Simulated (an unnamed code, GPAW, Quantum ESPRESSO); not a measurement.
# Bands by layer and vacuum level of monolayer H-WTe2, part 8 of 9

Wanted: the bands by layer, the work function or ionisation potential, and valence spectra of monolayer H-WTe2.

unnamed code, Quantum ESPRESSO 7.5 and GPAW 26.7.0; DFT, LDA, plane-wave PAW, default files, scalar-relativistic (the session's first sound run).

So far. Step 4 (Bands by layer): The largest force component on a free atom is 0.124 eV/Å. The relaxation held a dispersion term that this run leaves out, so the two needn't agree; the term doesn't enter the levels.

## 12. GPAW with atomic orbitals

This step: DFT, LDA, PAW datasets of GPAW, numerical atomic orbitals (LCAO), scalar-relativistic (GPAW 26.7.0).

An atomic-orbital basis pays off in large cells; this run shows what it costs in accuracy.

File run.py:

```python
import json
import numpy as np
from ase import Atoms
from ase.parallel import paropen
from gpaw import GPAW, PW, FermiDirac, Mixer, MixerDif, setup_paths

atoms = Atoms(['Te', 'W', 'Te'],
              cell=[[3.560595, 0.0, 0.0], [-1.780298, 3.083566, 0.0], [0.0, 0.0, 18.586574]],
              scaled_positions=[[0.333333, 0.666667, 0.594593], [0.0, -0.0, 0.5], [0.333333, 0.666667, 0.405407]],
              pbc=(True, True, True))
params = dict(mode='lcao',
              xc='LDA',
              kpts={'size': (12, 12, 1), 'gamma': True},
              occupations=FermiDirac(0.02),
              nbands=-8,
              maxiter=200,
              txt='gs.txt',
              basis='dzp',
              h=0.2,
              mixer=Mixer(0.05, 8, 80))
atoms.calc = calc = GPAW(**params)
atoms.get_potential_energy()
ef = calc.get_fermi_level()
nk, ns = len(calc.get_ibz_k_points()), calc.get_number_of_spins()
out = dict(free=atoms.get_potential_energy(force_consistent=True), ef=ef, nel=calc.get_number_of_electrons(), cell=atoms.cell[:], frac=atoms.get_scaled_positions(wrap=False),
           eig=[[calc.get_eigenvalues(k, s) for k in range(nk)] for s in range(ns)], forces=atoms.get_forces(apply_constraint=False))
out['v'] = calc.get_electrostatic_potential().mean(axis=(0, 1))
out['site_potential'] = calc.get_atomic_electrostatic_potentials()
dos = calc.dos(shift_fermi_level=False)
e = ef + np.arange(-30, 12, 0.05)
out['e'], out['dos'] = e - ef, dos.raw_dos(e, width=0.12)
kpts = [[0.333333, 0.333333, 0.0], [0.316667, 0.316667, 0.0], [0.3, 0.3, 0.0], [0.283333, 0.283333, 0.0], ..., [0.35, 0.3, 0.0]]  # list cut here
bands = calc.fixed_density(kpts=kpts, symmetry='off', txt='bands.txt')
out['band_e'] = [[bands.get_eigenvalues(k, s) for k in range(len(kpts))] for s in range(ns)]
bands.write('bands.gpw', mode='all')
with paropen('out.json', 'w') as f:
    json.dump(out, f, default=lambda a: a.tolist())
```

Run with:

```bash
> OMP_NUM_THREADS=1 mpirun -n 4 gpaw python run.py > run.log
```

Numbers of over 12 decimals in the logs are rounded to 6 here.

Log:

```text
__  _  _
 | _ |_)|_||  |
 |__||  | ||/\| - 26.7.0

units:  Angstrom and eV
cores:  4
OpenMP: True

Versions:

Paths:

Git-hashes:

OMP_NUM_THREADS: 1

Environment variables:
  GPAW_CPUPY:          False
  GPAW_DEBUG:          False
  GPAW_MPI_BACKEND:    cgpaw
  GPAW_MPI_OPTIONS:    None
  GPAW_NO_C_EXTENSION: False
  GPAW_NO_GPU_MPI:     False
  GPAW_TRACE:          False
  GPAW_USE_GPUS:       False

Input parameters:
  mode=LCAO(),
  basis={'default': 'dzp'},
  h=0.2,
  kpts=MonkhorstPack(size=(12, 12, 1), gamma=True),
  maxiter=200,
  mixer=Pulay(name='pulay', nmaxold=8, beta=0.05, weight=80, sigma=0.015, g_ss=None),
  nbands=-8,
  occupations=Occupations(name='fermi-dirac', width=0.02, fixmagmom=False),
  xc=XC(name='LDA')

         Te

       W
         Te

Atoms  # Å, Bohr magnetons
|   | symbol |         x |        y |         z |    initial magnetic moments |
|---|--------|-----------|----------|-----------|-----------------------------|
| 0 |     Te | -0.000002 | 2.055712 | 11.051447 | ( 0.0000,  0.0000,  0.0000) |
| 1 |      W |  0.000000 | 0.000000 |  9.293287 | ( 0.0000,  0.0000,  0.0000) |
| 2 |     Te | -0.000002 | 2.055712 |  7.535127 | ( 0.0000,  0.0000,  0.0000) |

Unit cell  # Å
| periodic |         x |        y |         z |   lengths |     angles |
|----------|-----------|----------|-----------|-----------|------------|
|      yes |  3.560595 | 0.000000 |  0.000000 |  3.560595 |  90.000000 |
|      yes | -1.780298 | 3.083566 |  0.000000 |  3.560595 |  90.000000 |
|      yes |  0.000000 | 0.000000 | 18.586574 | 18.586574 | 120.000005 |

Number of symmetries: 2
Symmetry operations  # r_c * U_cc + t_c -> r_c
|   | kind |            matrix            |
|---|------|------------------------------|
| 0 |  E   |  1, 0, 0,  0, 1, 0,  0, 0, 1 |
| 1 |  σ   |  1, 0, 0,  0, 1, 0,  0, 0,-1 |

BZ-sampling:
  Number of BZ points: 144
  Number of IBZ points: 74

  Monkhorst-Pack size: [12, 12, 1]
  Monkhorst-Pack shift: [0.041667, 0.041667, 0.0]

K-points  # in reciprocal-cell coordinates
|     |                                coordinates |     weight |
|-----|--------------------------------------------|------------|
|   0 | ( -0.00000000,  -0.00000000,   0.00000000) | 0.00694444 |
|   1 | ( -0.00000000,   0.08333333,   0.00000000) | 0.01388889 |
|   2 | ( -0.00000000,   0.16666667,   0.00000000) | 0.01388889 |
|   3 | ( -0.00000000,   0.25000000,   0.00000000) | 0.01388889 |
|   4 | ( -0.00000000,   0.33333333,   0.00000000) | 0.01388889 |
|   5 | ( -0.00000000,   0.41666667,   0.00000000) | 0.01388889 |
|   6 | ( -0.00000000,   0.50000000,   0.00000000) | 0.00694444 |
|   7 | (  0.08333333,  -0.41666667,   0.00000000) | 0.01388889 |
|   8 | (  0.08333333,  -0.33333333,   0.00000000) | 0.01388889 |
|   9 | (  0.08333333,  -0.25000000,   0.00000000) | 0.01388889 |
| ... |                                            |            |
[...]
basis functions: 55
Spin-components: 1 (collinear spins)
Bands:           21
Projectors:      16
Spin-degeneracy: 2
Datatype:        <class 'complex'>

  Storage: CPU
  Wave functions: 1_367_520 bytes (341_880 per core)

Parallelization:
  kpt:    4
  domain: 1
  band:   1

Density:
  Valence electrons: 26.0
  Components: 1
  Grid points: [16 16 92]
  Charge: 0.0  # |e|

Potential:
  Grid points: [16 16 92]

species:
  Te:
    name:    Tellurium
    Z:       52.0
    valence: 6
    core:    46
    charge:  0.0  # [|e|]
    file:    Te.LDA.gz
    compensation charges:
      type: gauss
      rc: 0.36  # [Å]
      lmax: 2
    cutoffs:
      filter: 2.09  # [Å]
      core: 3.17  # [Å]
    projectors
    | kind |    occ | energy [eV] | rcut [Å] |
    |------|--------|-------------|----------|
    |   5s |  2.000 |     -15.337 |    1.180 |
    |   5p |  4.000 |      -6.113 |    1.196 |
    |    s |        |      11.875 |    1.180 |
    |    p |        |      21.098 |    1.196 |
    |    d |        |       0.000 |    1.238 |

    LCAO basis set for Te:
      Name: dzp
      File: Te.dzp.basis.gz
      Number of radial functions: 5
      Number of spherical harmonics: 13
        l=0, rc=6.2500 Bohr: 5s-sz confined orbital
        l=1, rc=8.0156 Bohr: 5p-sz confined orbital
        l=0, rc=3.5469 Bohr: 5s-dz split-valence wave
        l=1, rc=4.6875 Bohr: 5p-dz split-valence wave
        l=2, rc=8.0156 Bohr: d-type Gaussian polarization
      Number of RI-basis functions 0

  W:
    name:    Tungsten
    Z:       74.0
    valence: 14
    core:    60
    charge:  0.0  # [|e|]
    file:    W.LDA.gz
    compensation charges:
      type: gauss
      rc: 0.40  # [Å]
      lmax: 2
    cutoffs:
      filter: 2.36  # [Å]
      core: 3.02  # [Å]
    projectors
    | kind |    occ | energy [eV] | rcut [Å] |
    |------|--------|-------------|----------|
    |   5s |  2.000 |     -79.053 |    1.344 |
    |   6s |  2.000 |      -5.886 |    1.344 |
    |   5p |  6.000 |     -43.417 |    1.355 |
    |   6p |  0.000 |      -1.469 |    1.355 |
    |   5d |  4.000 |      -4.693 |    1.228 |
    |    d |        |      22.518 |    1.228 |

    LCAO basis set for W:
      Name: dzp
      File: W.dzp.basis.gz
      Number of radial functions: 11
      Number of spherical harmonics: 29
[...]
basis functions: 55
Spin-components: 1 (collinear spins)
Bands:           21
Projectors:      16
Spin-degeneracy: 2
Datatype:        <class 'complex'>

  Storage: CPU
  Wave functions: 1_367_520 bytes (341_880 per core)

Parallelization:
  kpt:    4
  domain: 1
  band:   1

Density:
  Valence electrons: 26.0
  Components: 1
  Grid points: [16 16 92]
  Charge: 0.0  # |e|

Potential:
  Grid points: [16 16 92]

species:
  Te:
    name:    Tellurium
    Z:       52.0
    valence: 6
    core:    46
    charge:  0.0  # [|e|]
    file:    Te.LDA.gz
    compensation charges:
      type: gauss
      rc: 0.36  # [Å]
      lmax: 2
    cutoffs:
      filter: 2.09  # [Å]
      core: 3.17  # [Å]
    projectors
    | kind |    occ | energy [eV] | rcut [Å] |
    |------|--------|-------------|----------|
    |   5s |  2.000 |     -15.337 |    1.180 |
    |   5p |  4.000 |      -6.113 |    1.196 |
    |    s |        |      11.875 |    1.180 |
    |    p |        |      21.098 |    1.196 |
    |    d |        |       0.000 |    1.238 |

    LCAO basis set for Te:
      Name: dzp
      File: Te.dzp.basis.gz
      Number of radial functions: 5
      Number of spherical harmonics: 13
        l=0, rc=6.2500 Bohr: 5s-sz confined orbital
        l=1, rc=8.0156 Bohr: 5p-sz confined orbital
        l=0, rc=3.5469 Bohr: 5s-dz split-valence wave
        l=1, rc=4.6875 Bohr: 5p-dz split-valence wave
        l=2, rc=8.0156 Bohr: d-type Gaussian polarization
      Number of RI-basis functions 0

  W:
    name:    Tungsten
    Z:       74.0
    valence: 14
    core:    60
    charge:  0.0  # [|e|]
    file:    W.LDA.gz
    compensation charges:
      type: gauss
      rc: 0.40  # [Å]
      lmax: 2
    cutoffs:
      filter: 2.36  # [Å]
      core: 3.02  # [Å]
    projectors
    | kind |    occ | energy [eV] | rcut [Å] |
    |------|--------|-------------|----------|
    |   5s |  2.000 |     -79.053 |    1.344 |
    |   6s |  2.000 |      -5.886 |    1.344 |
    |   5p |  6.000 |     -43.417 |    1.355 |
    |   6p |  0.000 |      -1.469 |    1.355 |
    |   5d |  4.000 |      -4.693 |    1.228 |
    |    d |        |      22.518 |    1.228 |

    LCAO basis set for W:
      Name: dzp
      File: W.dzp.basis.gz
      Number of radial functions: 11
      Number of spherical harmonics: 29
        l=0, rc=3.3438 Bohr: 5s-sz confined orbital
        l=0, rc=8.9844 Bohr: 6s-sz confined orbital
        l=1, rc=4.0156 Bohr: 5p-sz confined orbital
        l=1, rc=12.9219 Bohr: 6p-sz confined orbital
        l=2, rc=7.1562 Bohr: 5d-sz confined orbital
        l=0, rc=2.1562 Bohr: 5s-dz split-valence wave
        l=0, rc=5.3906 Bohr: 6s-dz split-valence wave
        l=1, rc=2.5625 Bohr: 5p-dz split-valence wave
        l=1, rc=7.9844 Bohr: 6p-dz split-valence wave
        l=2, rc=4.1719 Bohr: 5d-dz split-valence wave
        l=1, rc=8.9844 Bohr: p-type Gaussian polarization
      Number of RI-basis functions 0

Reference energy: -807791.098500  # eV

eigensolver:
  <gpaw.new.lcao.eigensolver.LCAOEigensolver object at 0x11365ce8a180>
density mixing:
  Pulay-Mixer
  Linear mixing parameters: 0.05
  Old densities: 8
  Fourier metric: weight=80, sigma=0.015

occupation numbers:
  Fermi-Dirac:
    width: 0.0200  # eV

FastPoissonSolver using
    Stencil: 8*3+1=25 point O(h^6) finite-difference Laplacian
    FFT axes: [np.int64(0), np.int64(1), np.int64(2)]
    FST axes: []

xc functional:
  name: None
interpolation: tri-quintic # 5. degree polynomial

convergence criteria:
- Maximum [total energy] change in last 3 cyles: 0.0005 eV / valence electron
- Maximum integral of absolute [dens]ity change: 0.0001 electrons / valence electron
- Maximum integral of absolute [eigenst]ate change: 4e-08 eV^2 / valence electron
maximum number of iterations: 200

SCF iterations
|iter     |      energy | eigst |  dens |
|---------|-------------|-------|-------|
|iter:   1|  -19.758218 |      c|       |
|iter:   2|  -19.681321 |      c| -1.25 |
|iter:   3|  -19.591417 |      c| -1.30 |
|iter:   4|  -19.523310 |      c| -1.41 |
|iter:   5|  -19.524042 |      c| -1.94 |
|iter:   6|  -19.520043c|      c| -2.29 |
|iter:   7|  -19.520745c|      c| -2.58 |
|iter:   8|  -19.519526c|      c| -2.56 |
|iter:   9|  -19.519518c|      c| -3.49 |
|iter:  10|  -19.519516c|      c| -3.79 |
|iter:  11|  -19.519516c|      c| -4.27c|

Converged in 11 steps
Energy contributions relative to reference atoms: (reference = -807791.098500)

Energy contributions:
  Kinetic:          37.925900
  Coulomb:         -35.815369
  Zero:              0.119653
  External:          0.000000
  Xc:              -21.749700
  Entropy:          -0.000000
  Spinorbit:         0.000000
  ----------------------------
  Free energy:     -19.519516
  Extrapolated:    -19.519516

dipole moment: (-12.469347, -8.058218, -0.000000)  # |e|*Ang

Fermi level: 0.341
Eigenvalues  # (at kpt = [-0.000, -0.000, 0.000])
| band index |      eig [eV] | occ [0-2] |
|------------|---------------|-----------|
|          0 |       -73.735 |     2.000 |
|        ... |               |           |
|          5 |       -12.051 |     2.000 |
|          6 |        -5.749 |     2.000 |
|          7 |        -2.231 |     2.000 |
|          8 |        -2.231 |     2.000 |
|          9 |        -1.911 |     2.000 |
|         10 |        -1.217 |     2.000 |
|         11 |        -1.216 |     2.000 |
|         12 |        -0.454 |     2.000 |
|         13 |         2.974 |     0.000 |
|         14 |         2.975 |     0.000 |
|         15 |         3.274 |     0.000 |
|         16 |         3.274 |     0.000 |
|         17 |         5.179 |     0.000 |
|         18 |         7.478 |     0.000 |
|         19 |         9.165 |     0.000 |
|         20 |         9.433 |     0.000 |

Gap: 0.942 eV
Transition (v -> c):
  (s=0, k=52, n=12, [0.33, 0.33, 0.00]) -> (s=0, k=52, n=13, [0.33, 0.33, 0.00])
No difference between direct/indirect transitions

Forces  # eV/Ang
|        x |        y |        z |
|----------|----------|----------|
| -0.00005 |  0.00003 |  0.46975 |  # Te   0
|  0.00010 | -0.00006 |  0.00000 |  # W    1
| -0.00005 |  0.00003 | -0.46975 |  # Te   2

```

This step gave:

```yaml
free_energy: -19.52 eV
fermi_energy: 0.3413 eV
gap_on_the_k_mesh: 0.9416 eV
ionisation_potential_upper_face: 4.942 eV
upper_vacuum_level_less_the_lowest_empty_level_kohn_sham_affinity: 4.000 eV
ionisation_potential_lower_face: 4.942 eV
```

A(k,E), total over k along the path and E. Zero: valence-band maximum.

Ten even steps from '0' (0.03 eV⁻¹) to '9' (3.64 eV⁻¹), each cell a mean:
```
000000113336764332112554562000
321000001489899521133123223223
455333335752114766421111113654
223445666310000245554444443111
113444421000000011233333333211
331011100000000000000000001233
110000000000000000000000000011
321100001111111100000000011233
112333334443334442111233333211
000124554456766545666655311000
223322233444444566655433543222
221113335678887544422222233222
111132344543234531123333223111
445643443210001243201112234654
456433332000000013321223333444
332255420000000001355321111233
323323320000000001322322222223
553331123210000122122112222345
122100000223233210002211112321
000000000000100000000133322000
000000000000000000000000000000
000000000000000000000000000000
```
Columns: k along the path (Å⁻¹) from 0 to 2.78; rows upwards: E (eV) from -7.21 to 3.73.

Peaks of A(k,E) at the labelled points: for each region the eleven nearest the zero at most, each over 6 % of that point's highest, and the highest may be left out; weight and spread sum the levels within three half widths or 0.3 eV, so near peaks share levels. Peaks of the spectral function, the first 40 of 68 rows:

```tsv
point	weight on	E (eV)	A (1/eV)	weight near the peak	rms spread of levels (eV)
K	total	-4.93	2.479	2	0.122
K	total	-4.15	1.934	1	0
K	total	-3.23	3.192	2	0.044
K	total	-1.77	1.714	1	0
K	total	-0.01	1.725	1	0
K	total	0.93	1.739	1	0
K	total	2.37	1.86	2	0.277
K	total	2.91	1.858	2	0.277
K	top	-5.05	0.679	0.547	0.122
K	top	-4.13	0.549	0.282	0
K	top	-3.21	1.056	0.667	0.044
K	top	-1.77	0.494	0.291	0
K	top	-0.01	0.196	0.111	0
K	top	0.93	0.073	0.029	0
K	top	2.37	0.483	0.398	0.251
K	top	2.89	0.252	0.398	0.251
K	middle	-4.89	0.323	0.232	0.118
K	middle	-4.13	0.337	0.176	0
K	middle	-3.27	0.572	0.342	0.021
K	middle	-1.77	0.321	0.179	0
K	middle	-0.01	1.109	0.658	0
K	middle	0.93	1.182	0.7	0
K	middle	2.37	0.574	0.852	0.257
K	middle	2.91	1.011	0.852	0.257
Γ	total	-5.61	1.615	1	0
Γ	total	-2.07	3.801	3	0.151
Γ	total	-1.07	3.545	2	0
Γ	total	-0.31	1.892	1	0
Γ	total	3.17	4.278	4	0.15
Γ	total	3.39	4.281	4	0.15
Γ	top	-5.61	0.404	0.251	0
Γ	top	-1.77	0.656	0.527	0.156
Γ	top	-1.07	0.563	0.305	0
Γ	top	-0.31	0.363	0.195	0
Γ	top	3.17	1.454	1.374	0.15
Γ	top	3.39	1.478	1.374	0.15
Γ	middle	-5.61	0.624	0.387	0
Γ	middle	-2.09	1.892	1.217	0.076
Γ	middle	-1.07	1.055	0.598	0
Γ	middle	-0.31	0.451	0.226	0
```

(Continued in part 9 of 9.)

[Logs are printed without paths, hosts, clocks, repeated set-up lines and the standing remarks that a program may print on its own settings, such as how far it seeks lower states.]

[Hosts, paths, dates, database ids (printed as entryN), source tags and the programs' standing remarks are cut or masked in the printed files.]

[Maps of the electrostatic potential energy from the unnamed code leave out the sawtooth potential of an applied field or a dipole correction, so their vacuum need not be flat; work functions include it.]
